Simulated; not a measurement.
## H_i (antibonding, by C) in CaC2 (C2/m), charge +1

How does the lattice of CaC2 (C2/m) respond to H_i (antibonding, by C) at charge +1, and which states lie at the filling edge? The model is a cell of 24 host atoms with 1 H put in.

Method: plane-wave PAW DFT, PBEsol; relaxation and single points of a defect supercell at fixed charge in a uniform background.

### Step 1. The structure

The cell holds 25 atoms: 8 Ca, 16 C and 1 H. Cell: a = 8.260 Å, b = 8.591 Å, c = 8.017 Å, α = 59.5°, β = 90.7°, γ = 56.8°. It derives from CaC2 (space group C2/m). Nearest the centre at fractional (0.103, 0.736, 0.397): H25 at 0.00 Å, C21 at 1.08 Å, Ca4 at 1.49 Å, C17 at 2.34 Å, C11 at 2.71 Å, C10 at 2.71 Å, Ca3 at 2.94 Å, Ca2 at 2.94 Å. The cell carries charge +1.

Screening for the image-charge correction: ε∞ = principal values (3.70, 4.21, 4.34), ε0 = principal values (8.41, 9.15, 10.14), from a response run on this crystal (DFPT, PBEsol) at that run's own cell.

The cell's shortest repeat is 7.6 Å.

### Step 2. Geometry, PBEsol

Random displacements of about 0.03 Å break the site symmetry at the start, so that the relaxation can reach a distorted minimum if there is one. Forces are taken at the zone centre alone. The cell holds 1 electron fewer than the neutral one, with a uniform background that keeps it neutral on the whole.

The input, qp1.relax_smeared/input.yaml:

```yaml
crystal:
  lattice:
    - [-2.13491246, 3.77765578, 7.02812806]
    - [4.93589596, 0.0, 7.03119033]
    - [7.07080843, 3.77765578, 0.00306227]
  atoms:
    - { symbol: Ca, position: [0.47704726, 0.2763348, 0.02295274] }
    - { symbol: Ca, position: [0.47704726, 0.2763348, 0.52295274] }
    - { symbol: Ca, position: [0.97704726, 0.7763348, 0.02295274] }
    - { symbol: Ca, position: [0.97704726, 0.7763348, 0.52295274] }
    - { symbol: Ca, position: [0.02295274, 0.2236652, 0.47704726] }
    - { symbol: Ca, position: [0.02295274, 0.2236652, 0.97704726] }
    - { symbol: Ca, position: [0.52295274, 0.7236652, 0.47704726] }
    - { symbol: Ca, position: [0.52295274, 0.7236652, 0.97704726] }
    - { symbol: C, position: [0.24256438, 0.3228194, 0.25743562] }
    - { symbol: C, position: [0.24256438, 0.3228194, 0.75743562] }
    - { symbol: C, position: [0.74256438, 0.8228194, 0.25743562] }
    - { symbol: C, position: [0.74256438, 0.8228194, 0.75743562] }
    - { symbol: C, position: [0.25743562, 0.1771806, 0.24256438] }
    - { symbol: C, position: [0.25743562, 0.1771806, 0.74256438] }
    - { symbol: C, position: [0.75743562, 0.6771806, 0.24256438] }
    - { symbol: C, position: [0.75743562, 0.6771806, 0.74256438] }
    - { symbol: C, position: [0.30405385, 0.75492887, 0.19594615] }
    - { symbol: C, position: [0.30405385, 0.75492887, 0.69594615] }
    - { symbol: C, position: [0.80405385, 0.25492887, 0.19594615] }
    - { symbol: C, position: [0.80405385, 0.25492887, 0.69594615] }
    - { symbol: C, position: [0.19594615, 0.74507113, 0.30405385] }
    - { symbol: C, position: [0.19594615, 0.74507113, 0.80405385] }
    - { symbol: C, position: [0.69594615, 0.24507113, 0.30405385] }
    - { symbol: C, position: [0.69594615, 0.24507113, 0.80405385] }
  supercell: [1, 1, 1]
  defects:
    - { interstitial: { symbol: H, position: [0.103369, 0.736069, 0.396631] } }
total_charge: 1
basis:
  ecutwfc: 420
  xc_grid: 2
hamiltonian:
  xc: pbesol
kpoints:
  mp_grid: { grid: [1, 1, 1] }
scf:
  occupations: { method: fermi_dirac, width: 0.01 }
  max_iter: 100
output:
  forces: true
  charged_corrections:
    epsilon: [[4.32, 0.0, -0.05], [0.0, 3.7, 0.0], [-0.05, 0.0, 4.23]]
    static_epsilon: [[8.89, 0.0, 0.78], [0.0, 9.15, 0.0], [0.78, 0.0, 9.66]]
relax:
  f_tol: 0.01
  max_steps: 80
  random_displacement: { amplitude: 0.03, seed: 7 }
checkpoint:
  write: "../qp1.relax_smeared.run"
  compress: false
  write_wavefunctions: true
  write_every: 100000
```

Command:

```console
dft run input.yaml --threads 4 --pin off --max-ram 7536MiB --backend cpu --events-out ev --progress --plain --runs-dir out
```

Numbers of over 12 decimals in the logs are rounded to 6 here.

The program printed:

```text
[... repeated set-up lines and file paths are left out, and long positions are rounded to six places ...]
Engine: dft, x86_64-unknown-linux-gnu
Pseudopotentials: kind: paw
Pseudopotential: Ca, paw, valence charge 10, recommended cutoff 420 eV (normal), Ca.paw
Pseudopotential: C, paw, valence charge 4, recommended cutoff 420 eV (normal), C.paw
Pseudopotential: H, paw, valence charge 1, recommended cutoff 420 eV (normal), H.paw
Functional definition: PBEsol
  exchange = pbesol_x
  correlation = pbesol_c
Crystal: 25 atoms, lattice volume = 375.507 Å³
Basis set: ecut = 420 eV, 7349 PW (Γ), exchange–correlation on 120×120×108 points (8 copies of the dense FFT grid, shifted against one another)
Bands: 97, of which v1, the nominal top of the filled ones, is band 72 counted from 1 (71 counted from 0)
Symmetry: 1 space group operations
k-points: 1
Non-local potential: Ca, projectors of the file, l = 0: 3, l = 1: 2, l = 2: 2
Non-local potential: C, projectors of the file, l = 0: 2, l = 1: 2, l = 2: 1
Non-local potential: H, projectors of the file, l = 0: 2, l = 1: 1
PAW form: soft (Blöchl's): semilocal exchange-correlation on the pseudo side does not see the compensation charge
PAW frozen core: Ca, regenerated for the run's functional, and the local potential with it (the file was generated under x = pbe(κ = 0.804, μ = 0.219515), c = pbe(β = 0.066725))
PAW frozen core: C, regenerated for the run's functional, and the local potential with it (the file was generated under x = pbe(κ = 0.804, μ = 0.219515), c = pbe(β = 0.066725))
PAW one-centre angular grid: Ca, 110 points (default); XC on 64 Gauss nodes
PAW one-centre angular grid: C, 110 points (default); XC on 64 Gauss nodes
PAW one-centre angular grid: H, 110 points (default); XC on 64 Gauss nodes
Initial density: superposition of atomic densities (neutral atoms scaled as one to the charged cell's electrons: chi_scale 0, normalization atom), corrected by the library's trained network
Initial wavefunctions: pseudopotential atomic-orbital guess
Functional: x = pbesol(κ = 0.804, μ = 0.123457), c = pbesol(β = 0.046)
SCF iter   1: F=—  HF=-18313.576981 eV  |F-HF|=—  |Δ(HF+E_count)|=         —  Δρ=9.90e-3  dr2=6.95e-1  ethr=1.77e-3  ⟨swp⟩=6.0  Hψ=386  notcnv=0  defer=14
preconditioner: auto → Resta (q_TF=auto, 2.325 Å⁻¹)  ε∞=3.1  [insulator: Δε(μ)=1.929 eV  Ē_g=14.906 eV  σ=0.010 eV  W_gap=1.00  n_scr=72 (ndim 8)  ℏωp=21.7 eV  f_vac=0.000  D(μ)=0.00/eV (n_scr^D=0)  ε∞_Penn≈3.1]
SCF iter   2: F=—  HF=-18313.387954 eV  |F-HF|=—  |Δ(HF+E_count)|=   1.89e-1  Δρ=4.56e-3  dr2=1.84e-1  ethr=4.83e-4  ⟨swp⟩=2.0  Hψ=142  notcnv=0  defer=20
SCF iter   3: F=—  HF=-18313.322551 eV  |F-HF|=—  |Δ(HF+E_count)|=   6.54e-2  Δρ=1.05e-3  dr2=7.18e-3  ethr=1.28e-4  ⟨swp⟩=3.0  Hψ=151  notcnv=0  defer=20
SCF iter   4: F=—  HF=-18313.320750 eV  |F-HF|=—  |Δ(HF+E_count)|=   1.80e-3  Δρ=3.30e-4  dr2=6.38e-4  ethr=4.99e-6  ⟨swp⟩=3.0  Hψ=158  notcnv=0  defer=20
SCF iter   5: F=—  HF=-18313.321145 eV  |F-HF|=—  |Δ(HF+E_count)|=   3.95e-4  Δρ=8.81e-5  dr2=2.69e-5  ethr=4.43e-7  ⟨swp⟩=2.0  Hψ=114  notcnv=0  defer=20
SCF iter   6: F=-18313.321159 eV  HF=-18313.321159 eV  |F-HF|=5.93e-7  |Δ(HF+E_count)|=   1.41e-5  Δρ=2.11e-5  dr2=1.75e-6  ethr=1.74e-9  ⟨swp⟩=5.0  Hψ=340  notcnv=0
SCF 1 converged in 6 iterations: F = -18313.321159 eV  dr2 = 1.75e-6
  greatest PAW one-centre occupation: 0.995 electrons in one spin orbital (limit 2), on the Ca atom at site 7 (counted from 0), in its partial waves of l = 0
relax step   1: F+E_penalty+E_count = -18313.32115857 eV  Δ(F+E_penalty+E_count) = +0.000e0 eV  max|allowed force component| = 7.950e0 eV/Å  Δτ_max = 0.0000 Å  (6 SCF iters, dr2 threshold 2.50e-6 eV, accepted)
[... the SCF cycles and remarks between the steps are left out from here to the last step ...]
relax step   2: F+E_penalty+E_count = -18315.11025641 eV  Δ(F+E_penalty+E_count) = -1.789e0 eV  max|allowed force component| = 3.373e0 eV/Å  Δτ_max = 0.1943 Å  (6 SCF iters, dr2 threshold 1.00e-4 eV, accepted)
relax step   3: F+E_penalty+E_count = -18315.75132584 eV  Δ(F+E_penalty+E_count) = -6.411e-1 eV  max|allowed force component| = 7.508e-1 eV/Å  Δτ_max = 0.1983 Å  (6 SCF iters, dr2 threshold 1.00e-4 eV, accepted)
relax step   4: F+E_penalty+E_count = -18315.90611155 eV  Δ(F+E_penalty+E_count) = -1.548e-1 eV  max|allowed force component| = 6.253e-1 eV/Å  Δτ_max = 0.1938 Å  (6 SCF iters, dr2 threshold 3.52e-5 eV, accepted)
relax step   5: F+E_penalty+E_count = -18316.02645600 eV  Δ(F+E_penalty+E_count) = -1.203e-1 eV  max|allowed force component| = 7.565e-1 eV/Å  Δτ_max = 0.1960 Å  (6 SCF iters, dr2 threshold 2.44e-5 eV, accepted)
relax step   6: F+E_penalty+E_count = -18316.09981247 eV  Δ(F+E_penalty+E_count) = -7.336e-2 eV  max|allowed force component| = 5.744e-1 eV/Å  Δτ_max = 0.2000 Å  (6 SCF iters, dr2 threshold 1.00e-4 eV, accepted)
relax step   7: F+E_penalty+E_count = -18316.13497419 eV  Δ(F+E_penalty+E_count) = -3.516e-2 eV  max|allowed force component| = 1.920e-1 eV/Å  Δτ_max = 0.2000 Å  (6 SCF iters, dr2 threshold 1.00e-4 eV, accepted)
relax step   8: F+E_penalty+E_count = -18316.14098178 eV  Δ(F+E_penalty+E_count) = -6.008e-3 eV  max|allowed force component| = 3.259e-1 eV/Å  Δτ_max = 0.1952 Å  (7 SCF iters, dr2 threshold 4.12e-6 eV, accepted)
relax step   9: F+E_penalty+E_count = -18316.14905848 eV  Δ(F+E_penalty+E_count) = -8.077e-3 eV  max|allowed force component| = 1.559e-1 eV/Å  Δτ_max = 0.0536 Å  (6 SCF iters, dr2 threshold 1.19e-5 eV, accepted)
relax step  10: F+E_penalty+E_count = -18316.15749794 eV  Δ(F+E_penalty+E_count) = -8.439e-3 eV  max|allowed force component| = 8.916e-2 eV/Å  Δτ_max = 0.0822 Å  (6 SCF iters, dr2 threshold 5.57e-6 eV, accepted)
relax step  11: F+E_penalty+E_count = -18316.15932390 eV  Δ(F+E_penalty+E_count) = -1.826e-3 eV  max|allowed force component| = 6.038e-2 eV/Å  Δτ_max = 0.0744 Å  (6 SCF iters, dr2 threshold 1.82e-6 eV, accepted)
relax step  12: F+E_penalty+E_count = -18316.15947242 eV  Δ(F+E_penalty+E_count) = -1.485e-4 eV  max|allowed force component| = 3.390e-2 eV/Å  Δτ_max = 0.0327 Å  (6 SCF iters, dr2 threshold 1.19e-6 eV, accepted)
relax step  13: F+E_penalty+E_count = -18316.15911892 eV  Δ(F+E_penalty+E_count) = +3.535e-4 eV  max|allowed force component| = 3.915e-2 eV/Å  Δτ_max = 0.0202 Å  (7 SCF iters, dr2 threshold 3.62e-7 eV, rejected (line search))
SCF iter   1: F=—  HF=-18316.161360 eV  |F-HF|=—  |Δ(HF+E_count)|=         —  Δρ=1.51e-3  dr2=5.01e-3  ethr=2.82e-5  ⟨swp⟩=6.0  Hψ=248  notcnv=0  defer=20
SCF iter   2: F=—  HF=-18316.160058 eV  |F-HF|=—  |Δ(HF+E_count)|=   1.30e-3  Δρ=6.92e-4  dr2=8.63e-4  ethr=3.48e-6  ⟨swp⟩=2.0  Hψ=147  notcnv=0  defer=20
SCF iter   3: F=—  HF=-18316.159887 eV  |F-HF|=—  |Δ(HF+E_count)|=   1.71e-4  Δρ=2.51e-4  dr2=2.55e-4  ethr=5.99e-7  ⟨swp⟩=2.0  Hψ=116  notcnv=0  defer=20
SCF iter   4: F=—  HF=-18316.159851 eV  |F-HF|=—  |Δ(HF+E_count)|=   3.57e-5  Δρ=6.60e-5  dr2=8.26e-6  ethr=1.77e-7  ⟨swp⟩=2.0  Hψ=113  notcnv=0  defer=20
SCF iter   5: F=—  HF=-18316.160298 eV  |F-HF|=—  |Δ(HF+E_count)|=   4.47e-4  Δρ=1.38e-5  dr2=9.18e-7  ethr=5.74e-9  ⟨swp⟩=2.0  Hψ=106  notcnv=0  defer=20
SCF iter   6: F=—  HF=-18316.160298 eV  |F-HF|=—  |Δ(HF+E_count)|=   1.96e-8  Δρ=7.32e-6  dr2=2.72e-7  ethr=6.37e-10  ⟨swp⟩=2.0  Hψ=117  notcnv=0  defer=20
SCF iter   7: F=-18316.160298 eV  HF=-18316.160298 eV  |F-HF|=4.11e-9  |Δ(HF+E_count)|=   1.24e-8  Δρ=2.08e-6  dr2=1.71e-8  ethr=6.94e-11  ⟨swp⟩=4.0  Hψ=270  notcnv=0
SCF 14 converged in 7 iterations: F = -18316.160298 eV  dr2 = 1.71e-8
relax step  14: F+E_penalty+E_count = -18316.16029766 eV  Δ(F+E_penalty+E_count) = -8.252e-4 eV  max|allowed force component| = 3.931e-3 eV/Å  Δτ_max = 0.0069 Å  (7 SCF iters, accepted)
NSCF: frozen V_eff on 1 k-points
the band table was solved once a step of the walk had ended and its energy, with any forces and stress, was formed, with the checks that follow a solve (518 applications of the Hamiltonian). They found nothing against the state; [...]
SCF converged after 7 iterations
Free energy (F): -18316.160298 eV
Harris-Foulkes:  -18316.160298 eV  (|F-HF|=4.11e-9)
Internal energy: -18316.160298 eV  (E = F + TS)
E sigma→0 (E₀):  -18316.160298 eV
Fermi energy:    5.555258 eV
--- Per-component energies (eV) ---
  E_band       = -1187.701278
  E_kinetic    = 3612.463772
  E_local      = -7642.934742  (includes V_loc(G=0)·N_el)
  E_nonlocal   = 967.676316
  E_hartree    = 2394.822737
  E_xc         = -1838.421458
  E_vxc        = -2295.640507  (∫ρ·V_xc dr)
  E_paw        = -8213.705328  (= ΣΔE_a)
  E_vpaw       = -618.910552  (= ΣTr[D̂ρ^β])
  E_aug_tail   = -0.001107  (compensation charges beyond the density's cutoff)
  E_ewald      = -7597.348451
  E_core_change = 1.287963  (= ΣΔE_core)
  E_smearing   = -0.000000  (= −TS)
  E_closure    = -0.000000  (closes the sum)
  E_deformation_potential = 14.526588  (in the stress; not in F)
  Σ components = -18316.160298   (vs F -18316.160298, Δ=0.00e0)
--- Forces (eV/Å), atoms counted from 1 ---
  atom   1  Ca     0.00096313     0.00099208    -0.00002849
  atom   2  Ca     0.00159911    -0.00015296     0.00031357
  atom   3  Ca     0.00184896     0.00044245    -0.00158076
  atom   4  Ca    -0.00065270     0.00003175    -0.00069707
  atom   5  Ca    -0.00198264     0.00151805     0.00089715
  atom   6  Ca    -0.00024362     0.00122868    -0.00195163
  atom   7  Ca     0.00090513    -0.00130590    -0.00214104
  atom   8  Ca     0.00047602    -0.00049247    -0.00187648
  atom   9  C     -0.00082974    -0.00010512     0.00128999
  atom  10  C     -0.00116936    -0.00197243     0.00087615
  atom  11  C     -0.00148952    -0.00036457     0.00097145
  atom  12  C      0.00177860    -0.00009465     0.00071299
  atom  13  C      0.00187861    -0.00115337     0.00035488
  atom  14  C      0.00231928    -0.00139903    -0.00015838
  atom  15  C     -0.00139484     0.00091433    -0.00059754
  atom  16  C      0.00025776    -0.00027756     0.00031258
  atom  17  C      0.00020130    -0.00103410    -0.00132888
  atom  18  C      0.00135581    -0.00073051    -0.00195870
  atom  19  C      0.00196395     0.00010166    -0.00045649
  atom  20  C     -0.00130025     0.00014396     0.00018744
  atom  21  C     -0.00291693     0.00393123     0.00129709
  atom  22  C     -0.00099857     0.00139982     0.00249875
  atom  23  C     -0.00134223    -0.00045948     0.00318574
  atom  24  C     -0.00125797    -0.00165714    -0.00165854
  atom  25  H      0.00005196     0.00049795     0.00152833
  max |Σ_I F_I| component: 2.13e-5 eV/Å
--- Charged-cell corrections in eV (Makov–Payne, q = +1.000 e, ε = [[8.890, 0.000, 0.780], [0.000, 9.150, 0.000], [0.780, 0.000, 9.660]]) ---
  F (periodic)     = -18316.160298  (uncorrected; the corrections below are reported, never added to it)
  E_corr1          = +0.312791  (monopole, q²α_M/2ε̄L, of the cell on which ε is isotropic)
  F Makov-Payne    = -18315.847507  (F + E_corr1; no measured alignment; for a localised charge, not one spread in a band: unchecked)
  no potential alignment in this run, which stands beside a crystal: run the host's input off dft write-host-input, and read the two finished runs by dft place-levels (neither reads a slab, a wire or a sheet, whose cell leaves a vacuum)
--- Band table (eV) ---
  k-point 0: bands = ["-33.7126", "-33.5996", "-33.5594", "-33.5553", [... 89 left out ...] "11.3139", "11.4358", "11.4734", "11.5345"]
--- Relaxed structure (14 steps of the walk, 13 accepted, 0 SCFs on fresh bases) ---
  F+E_penalty+E_count = -18316.16029766 eV   max|allowed force component| = 3.931e-3 eV/Å
  atoms:
    - { symbol: Ca, position: [0.486385, 0.267466, 0.027757] }
    - { symbol: Ca, position: [0.474133, 0.282258, 0.525244] }
    - { symbol: Ca, position: [0.960128, 0.770725, 0.005229] }
    - { symbol: Ca, position: [0.962988, 0.788533, 0.556883] }
    - { symbol: Ca, position: [0.037028, 0.221852, 0.479379] }
    - { symbol: Ca, position: [0.029532, 0.219762, 0.975547] }
    - { symbol: Ca, position: [0.539716, 0.720274, 0.484708] }
    - { symbol: Ca, position: [0.527279, 0.709697, 0.994546] }
    - { symbol: C, position: [0.246751, 0.322832, 0.255342] }
    - { symbol: C, position: [0.237451, 0.342051, 0.738292] }
    - { symbol: C, position: [0.772130, 0.805362, 0.280115] }
    - { symbol: C, position: [0.716855, 0.837179, 0.745651] }
    - { symbol: C, position: [0.265608, 0.175814, 0.240087] }
    - { symbol: C, position: [0.265779, 0.171139, 0.763296] }
    - { symbol: C, position: [0.764007, 0.683432, 0.243340] }
    - { symbol: C, position: [0.758271, 0.662575, 0.767543] }
    - { symbol: C, position: [0.306207, 0.751610, 0.225609] }
    - { symbol: C, position: [0.310681, 0.753208, 0.701079] }
    - { symbol: C, position: [0.822007, 0.236872, 0.213306] }
    - { symbol: C, position: [0.803313, 0.264122, 0.689507] }
    - { symbol: C, position: [0.159669, 0.762875, 0.273423] }
    - { symbol: C, position: [0.205073, 0.738606, 0.810653] }
    - { symbol: C, position: [0.696290, 0.248169, 0.302663] }
    - { symbol: C, position: [0.714203, 0.221082, 0.810954] }
    - { symbol: H, position: [0.013550, 0.785495, 0.282910] }
```

Run time: 10 s. Hardware: 4 threads of Intel Xeon Platinum 8488C (Sapphire Rapids), shared host; peak memory 0.56 GiB.

Step by step:

| step | energy less that of the first step (eV) | largest force component (eV/Å) |
| --- | --- | --- |
| 1 | 0.0000 | 7.9498 |
| 2 | -1.7891 | 3.3725 |
| 3 | -2.4302 | 0.7508 |
| 4 | -2.5850 | 0.6253 |
| 5 | -2.7053 | 0.7565 |
| 6 | -2.7787 | 0.5744 |
| 7 | -2.8138 | 0.1920 |
| 8 | -2.8198 | 0.3259 |
| 9 | -2.8279 | 0.1559 |
| 10 | -2.8363 | 0.0892 |
| 11 | -2.8382 | 0.0604 |
| 12 | -2.8383 | 0.0339 |
| 13 | -2.8380 | 0.0391 |
| 14 | -2.8391 | 0.0039 |

Relaxation step 13 was tried and not accepted.

The atoms that moved most (Å, from the sites as typed, ahead of the random displacement, the mean shift of all atoms taken out):

| atom | dx | dy | dz | length |
| --- | --- | --- | --- | --- |
| H25 | -0.371 | -0.764 | -0.278 | 0.894 |
| Ca4 | 0.327 | 0.080 | -0.007 | 0.337 |
| C21 | -0.054 | -0.248 | -0.124 | 0.282 |
| Ca3 | -0.120 | -0.126 | -0.152 | 0.231 |
| C17 | 0.186 | 0.125 | -0.002 | 0.224 |
| C11 | 0.008 | 0.202 | 0.091 | 0.222 |
| C16 | 0.100 | 0.102 | -0.091 | 0.169 |
| C12 | 0.040 | -0.137 | -0.074 | 0.160 |

The relaxed structure:

```xyz
25
Lattice="-2.1349 3.7777 7.0281 4.9359 0.0000 7.0312 7.0708 3.7777 0.0031" Properties=species:S:1:pos:R:3 pbc="T T T"
Ca    0.4781    1.9422    5.2991
Ca    4.0949    3.7753    5.3185
Ca    1.7914    3.6468   12.1670
Ca    5.7738    5.7416   12.3140
Ca    4.4056    1.9508    1.8216
Ca    7.9196    3.7968    1.7557
Ca    5.8302    3.8699    8.8591
Ca    9.4095    5.7489    8.6988
C     2.8721    1.8967    4.0049
C     6.4017    3.6860    4.0761
C     4.3074    3.9750   11.0901
C     7.8742    5.5248   10.9268
C     1.9984    1.9103    3.1036
C     5.6744    3.8875    3.0736
C     3.4629    3.8054   10.1756
C     7.0787    5.7640    9.9903
C     4.6514    2.0090    7.4375
C     8.0117    3.8221    7.4816
C     0.9225    3.9111    7.4433
C     4.4640    5.6394    7.5050
C     5.3579    1.6361    6.4869
C     8.9398    3.8371    6.6370
C     1.8785    3.7737    6.6395
C     5.3006    5.7615    6.5765
H     5.8486    1.1199    5.6191
```

The largest force component ends at 0.0039 eV/Å, within the tolerance of 0.01 eV/Å. The energy fell by 2.84 eV, counted from the randomly displaced start.

Neighbours of H25 at the end:

| atom | distance (Å) |
| --- | --- |
| C21 | 1.123 |
| C11 | 1.905 |
| Ca4 | 2.251 |
| Ca3 | 2.343 |
| C17 | 2.352 |
| C15 | 2.714 |
| C19 | 2.985 |
| C10 | 3.045 |

(Continued in part 2 of 2.)

[Logs are printed without paths, hosts, clocks, repeated set-up lines and the standing remarks that a program may print on its own settings, such as how far it seeks lower states.]

[Hosts, paths, dates, database ids (printed as entryN), source tags and the programs' standing remarks are cut or masked in the printed files.]

[A defect's name tells the site on which it was built; relaxed atoms can leave that site.]

[For some hosts the program warned that the k-mesh of the response run may be too coarse for force constants and the static dielectric constant; such warnings are not shown here.]
